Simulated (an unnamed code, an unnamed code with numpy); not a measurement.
# Carriers in Ge, part 2 of 2

Aim: where do the bands of Ge have their extrema, how heavy are electrons and holes, and what Seebeck coefficient follows?

unnamed code; DFT r2SCAN, scalar-relativistic, plane waves, PAW; PAW set soft_1.

So far, gap on the ground-state mesh (eV): step 2 (a first look on a coarse mesh) 0.443; step 3 (relaxing cell and atoms, k-mesh 10×10×10, smearing width 0.02 eV) 0.365; step 8 (k-mesh 10×10×10, smearing width 0.01 eV, other band count) 0.365.

## Step 9: Boltzmann transport at constant relaxation time

The bands are interpolated by star functions and summed on a fine mesh. With rigid bands and one relaxation time τ, the Seebeck coefficient is free of τ and the conductivities scale with it.

This step: DFT r2SCAN, scalar-relativistic, plane waves, PAW; PAW set soft_1 (unnamed code with numpy post-processing).

Numbers from this step:

- hole density-of-states mass at 300 K: 0.689 m_e, all valleys
- electron density-of-states mass at 300 K: 0.0967 m_e, all valleys; rough where light
- gap used: 0.3647 eV

Rigid bands, constant relaxation time; rows that the mesh does not resolve are left out; x, y and z agree. Transport, by row, the first 40 of 42 rows:

```
T (K)  doping (cm^-3, + holes)  mu - E_VBM (eV)  S x (uV/K)  sigma/tau x (1/(Ω m s))  kappa_e/tau x (W/(m K s))  S² sigma/tau x (W/(m K² s))  R_H, B along z (cm³/C)  Lorenz number (1e-8 V²/K²)  conductivity mass (m_e)  minority/majority carriers  mean S with tau ~ 1/DOS (uV/K)
  300                 -1.00e21           0.9081       -30.9                  1.52e20                    1.13e15                      1.45e11                -0.00554                        2.49                    0.186                    8.00e-18                             2.7
  300                 -3.00e20           0.7024         -37                  5.98e19                    4.33e14                      8.17e10                 -0.0183                        2.41                    0.141                    7.60e-14                           -14.1
  300                  1.00e17           0.1283       664.7                  1.01e16                    9.91e10                       4.47e9                    88.9                        3.26                    0.279                     8.10e-4                           515.1
  300                  1.00e18           0.0682       471.9                  1.01e17                    7.22e11                      2.25e10                    9.01                        2.38                    0.279                     7.90e-6                           396.1
  300                  3.00e18           0.0384       378.7                  3.06e17                    2.18e12                      4.38e10                    2.99                        2.38                    0.277                     8.30e-7                           303.1
  300                  1.00e19           0.0028       280.3                  1.04e18                    7.43e12                      8.18e10                   0.875                        2.38                    0.271                     6.30e-8                           203.4
  300                  3.00e19          -0.0368       201.1                  3.25e18                    2.26e13                      1.31e11                   0.268                        2.31                     0.26                     4.50e-9                           125.9
  300                  1.00e20          -0.0965         124                  1.18e19                    7.07e13                      1.81e11                  0.0693                           2                    0.239                    1.40e-10                            87.4
  300                  3.00e20          -0.1929        55.6                  3.61e19                    2.39e14                      1.11e11                  0.0193                        2.21                    0.234                    1.10e-12                            40.2
  300                  1.00e21           -0.412        23.5                  1.01e20                    7.36e14                      5.55e10                 0.00546                        2.43                     0.28                    6.80e-17                             8.4
  600                 -1.00e21           0.8938       -59.4                  1.50e20                    2.21e15                      5.28e11                -0.00552                        2.46                    0.188                     1.40e-9                             8.8
  600                 -3.00e20           0.6878       -81.9                  5.79e19                    8.22e14                      3.88e11                 -0.0185                        2.37                    0.146                     2.60e-7                           -27.7
  600                 -1.00e20           0.5494      -135.6                  2.16e19                    2.73e14                      3.97e11                 -0.0575                        2.11                     0.13                     1.10e-5                           -82.8
  600                 -3.00e19           0.4518      -217.8                  6.93e18                    8.36e13                      3.29e11                  -0.202                        2.01                    0.122                     2.50e-4                          -105.8
  600                 -1.00e19            0.384      -300.5                  2.40e18                    3.15e13                      2.17e11                  -0.633                        2.18                    0.118                      0.0027                          -132.5
  600                 -3.00e18           0.3191      -380.6                  7.68e17                    1.82e13                      1.11e11                   -2.05                        3.95                        -                       0.031                          -202.8
  600                 -1.00e18           0.2708      -377.3                  3.34e17                    2.47e13                      4.76e10                   -4.29                        12.3                        -                         0.2                          -263.7
  600                 -1.00e17           0.2332      -213.5                  2.07e17                    3.61e13                       9.42e9                    -4.7                        29.1                        -                        0.83                          -285.2
  600                  1.00e17           0.2238      -138.8                  1.93e17                    3.83e13                       3.72e9                   -4.05                          33                        -                        0.84                          -280.3
  600                  1.00e18           0.1863       200.6                  2.01e17                    3.69e13                       8.10e9                   0.304                        30.5                        -                         0.2                          -176.2
  600                  3.00e18           0.1386         399                  3.74e17                    2.26e13                      5.95e10                    1.72                        10.1                        -                       0.032                           126.4
  600                  1.00e19           0.0755         367                  1.14e18                    1.84e13                      1.54e11                   0.685                        2.69                    0.247                      0.0029                             273
  600                  3.00e19           0.0123       281.6                  3.44e18                    3.92e13                      2.73e11                   0.228                         1.9                    0.246                     2.80e-4                           219.9
  600                  1.00e20          -0.0708       184.5                  1.17e19                    1.27e14                      3.98e11                  0.0644                        1.82                    0.241                     1.70e-5                           142.2
  600                  3.00e20          -0.1825       102.6                  3.48e19                    4.16e14                      3.66e11                  0.0196                        1.99                    0.243                     6.60e-7                            73.4
  600                  1.00e21           -0.405        49.6                  1.00e20                    1.41e15                      2.46e11                 0.00534                        2.35                    0.282                     2.70e-9                            21.3
  900                 -1.00e21           0.8709         -88                  1.45e20                    3.19e15                      1.12e12                -0.00556                        2.45                    0.195                     1.20e-6                             1.2
  900                 -3.00e20             0.66      -125.1                  5.47e19                    1.17e15                      8.55e11                 -0.0188                        2.37                    0.155                     6.20e-5                           -48.5
  900                 -1.00e20           0.5142      -187.3                  2.03e19                    4.07e14                      7.11e11                 -0.0578                        2.23                    0.139                      0.0012                          -114.4
  900                 -3.00e19            0.396      -266.9                  6.56e18                    1.73e14                      4.67e11                  -0.191                        2.93                    0.131                       0.018                          -174.3
  900                 -1.00e19           0.3133      -291.1                  2.70e18                    1.83e14                      2.29e11                  -0.438                        7.53                        -                        0.14                          -211.4
  900                 -3.00e18           0.2616      -212.6                  1.69e18                    2.48e14                      7.66e10                  -0.534                        16.3                        -                        0.51                          -210.1
  900                 -1.00e18            0.244      -154.6                  1.52e18                    2.71e14                      3.63e10                  -0.484                        19.8                        -                         0.8                          -195.5
  900                 -1.00e17           0.2359      -122.5                  1.46e18                    2.79e14                      2.20e10                  -0.441                        21.2                        -                        0.98                          -185.2
  900                  1.00e17           0.2341        -115                  1.46e18                    2.81e14                      1.92e10                   -0.43                        21.4                        -                        0.98                          -182.6
  900                  1.00e18           0.2261       -79.7                  1.42e18                    2.87e14                       9.01e9                  -0.372                        22.5                        -                         0.8                            -170
  900                  3.00e18           0.2086         2.2                  1.39e18                    2.92e14                      7020000                  -0.218                        23.4                        -                        0.51                          -136.4
  900                  1.00e19           0.1577       209.1                  1.68e18                    2.47e14                      7.36e10                   0.168                        16.3                        -                        0.14                             8.9
  900                  3.00e19            0.078         292                  3.61e18                    1.55e14                      3.08e11                    0.18                        4.76                    0.239                       0.019                           189.4
  900                  1.00e20          -0.0308       223.8                  1.14e19                    2.08e14                      5.73e11                  0.0608                        2.02                    0.247                      0.0015                           173.1
```

Mean of the diagonal. Table of Seebeck coefficient by p-type doping:

```
p-type doping (cm^-3)  300 K (μV/K)  600 K (μV/K)  900 K (μV/K)
               1.0e17           665          -139          -115
               1.0e18           472           201         -79.7
               3.0e18           379           399           2.2
               1.0e19           280           367           209
               3.0e19           201           282           292
               1.0e20           124           184           224
               3.0e20          55.6           103           141
               1.0e21          23.5          49.6          74.1
```

Table of density of states by energy, zero at the valence-band maximum; read off at these points:

```
energy (eV)  density of states (states/eV/cell)
      -1.50                                 1.1
      -1.40                               0.782
      -1.30                               0.655
      -1.20                               0.572
      -1.10                                0.54
      -1.00                               0.471
      -0.90                               0.402
      -0.80                               0.317
      -0.70                               0.283
      -0.60                               0.268
      -0.50                               0.219
      -0.40                               0.207
      -0.30                               0.111
      -0.20                               0.116
      -0.10                               0.102
       0.00                               0.008
       0.10                                   0
       0.20                                   0
       0.30                                   0
       0.40                               0.001
       0.50                               0.039
       0.60                              0.0860
       0.70                              0.0960
       0.80                               0.116
       0.90                               0.278
       1.00                               0.344
       1.10                               0.482
       1.20                               0.592
       1.30                               0.795
       1.40                               0.792
       1.50                                1.01
       1.56                                1.10
       1.60                                1.08
       1.70                                1.19
       1.80                                1.27
```

The hot, lightly doped rows show conduction by both carriers. Its onset is set by the gap, which a semilocal level does not get right.

Settings: bands on 18×18×18 points, 1247 star functions (5 a point), sums on 108×108×108; no shift of the gap.

The thermal density-of-states mass of electrons, 0.097 mₑ, differs from 0.017 mₑ from the curvature and the valley count: further valleys within a few kT add their states.

## Step 10: What came out

| Property | Result |
| --- | --- |
| gap | 0.365 eV, direct |
| valence-band maximum | Γ |
| conduction-band minimum | Γ |
| electron masses (mₑ) | 0.0174, 0.0174, 0.0174 |
| hole masses along [100], from the top branch down (mₑ) | 0.212, 0.212, 0.0172 |
| hole masses along [111], from the top branch down (mₑ) | 0.488, 0.488, 0.0158 |
| Seebeck coefficient at 300 K, p-type 1e19 cm⁻³ (x, y, z) | 280, 280, 280 µV/K |

What this shows: Ge has a direct gap of 0.36 eV at this level, from Γ to Γ, with conductivity masses of 0.017 mₑ (from the curvature) for electrons and 0.28 mₑ (thermal average) for holes. The conduction valley is nearly isotropic. It turns non-parabolic quickly (2.7 per eV), so the mass rises with filling. A second conduction valley lies only 0.074 eV higher and fills at high doping or temperature. The valence top is 3-fold degenerate, so holes have several branches whose masses depend on direction. Spin–orbit coupling, left out here, would split a branch off, which lowers the hole density of states and the p-type Seebeck coefficient. At low doping and high temperature, carriers excited across this gap cut the Seebeck coefficient and raise the Lorenz number. In a two-band k·p picture mₑ/m* = 1 + E_P/E_g, which gives a Kane energy of 21 eV: the mass scales with the gap, so a level that opens the gap makes the electrons heavier. Between 1e17 and 1e18 cm⁻³ the Seebeck coefficient of holes falls by 193 µV/K, the (k/e) ln 10 = 198 µV/K a decade of a non-degenerate gas. At 300 K and 1e18 cm⁻³ the holes give a Lorenz number of 2.38e-8 V²/K², against 1.86e-8 for one parabolic band: non-parabolic or further bands raise it, and so does an edge that the interpolation resolves poorly, so the value is rough. Semilocal functionals usually give gaps that are too small, and light masses that are too light along with them. Spin–orbit coupling is left out, which can shift and split bands of the heavier elements. The PAW files were made for PBE, whichever functional acts on the valence electrons.

Calculation against experiment:

| quantity | measured | r2SCAN |
| --- | --- | --- |
| band gap (direct gap) (eV) | 0.807 | 0.36 (-0.44 eV) |

Measured values from arxiv:2109.02782 (2021).

Verdict: The band gap is off by -0.44 eV: a clear miss. Local and semilocal functionals usually give gaps below the measured ones. An optical gap can lie under the band gap by the exciton's binding. Zero-point and thermal motion shift the measured gap.

Measured cost of this study's runs, whether or not they are used above (unnamed code, r2SCAN, Ge, 2 atoms, cutoff 500 eV), all on 4 threads of Intel Xeon at 2.50GHz (Skylake/Cascade Lake), shared host:

| run | k-mesh | dense mesh | runs | wall time |
| --- | --- | --- | --- | --- |
| SCF | 6×6×6 | – | 1 | 2.1 s |
| cell relaxation | 10×10×10 | – | 2 | 6.3 to 11 s each |
| SCF, dense-mesh levels and bands, from a saved state | 10×10×10 | 18×18×18 | 1 | 8.2 s |
| SCF and states at listed k-points, from a saved state | 10×10×10 | – | 3 | 3 to 7.2 s each |

Each time is that of one step. Some steps read the files of earlier runs, which need not all be listed here.

[Launcher and loader lines and one remark on files are left out of these logs.]

[Logs are printed without paths, hosts, clocks, repeated set-up lines and the standing remarks that a program may print on its own settings, such as how far it seeks lower states.]

[Hosts, paths, dates, database ids (printed as entryN), source tags and the programs' standing remarks are cut or masked in the printed files.]
